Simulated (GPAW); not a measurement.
An input for GPAW 26.7.0 (HfS2 (P-3m1)):

```python
import json
import numpy as np
from gpaw.mpi import world
from gpaw.response.g0w0 import G0W0

gw = G0W0('full.gpw',
    filename='gw',
    kpts=[0, 4, 23],
    bands=(10, 14),
    ecut=60,
    nbands=73,
    integrate_gamma='WS',
    ppa=True,
    xc='rALDA',
    fxc_mode='GWG')
gw.calculate()
res = {mode: {k: v for k, v in r.items() if k != 'sigma_eskwn'}
       for mode, r in gw.all_results.items()}

if world.rank == 0:
    with open('result.json', 'w') as f:
        json.dump(res, f, default=lambda x: x.tolist())
```

```sh
mpirun -n 4 gpaw python run.py
```

The stored states that it reads are on a 6×6×4 mesh. Symmetry: P-3m1, No. 164, trigonal system. Conventional cell: a = 3.640 Å, b = 3.640 Å, c = 6.056 Å, α = 90.00°, β = 90.00°, γ = 120.00°. Nearest to Hf lie 6 S at 2.54 Å. Nearest to S lie 3 Hf at 2.54 Å. Farther neighbours and most contacts between anions are not listed.

**Question.** How long will it take on 4 MPI ranks of Arm Neoverse V2, shared host, and how much memory?

It took 1.9 min; on shared hardware allow 58 s to 3.9 min. Peak host memory was 1.8 GiB.

The screening grows as filled bands × empty bands × pairs of k points, times the square of the screening basis for the matrix.

[Paths, hosts, dates, memory and timing lines, banners, echoed tables and standing remarks are left out of the program output.]

[Logs are printed without paths, hosts, clocks, repeated set-up lines and the standing remarks that a program may print on its own settings, such as how far it seeks lower states.]

[Runs of the session that timed out or met a known fault of the program may be left out.]

[Hosts, paths, dates, database ids (printed as entryN), source tags and the programs' standing remarks are cut or masked in the printed files.]
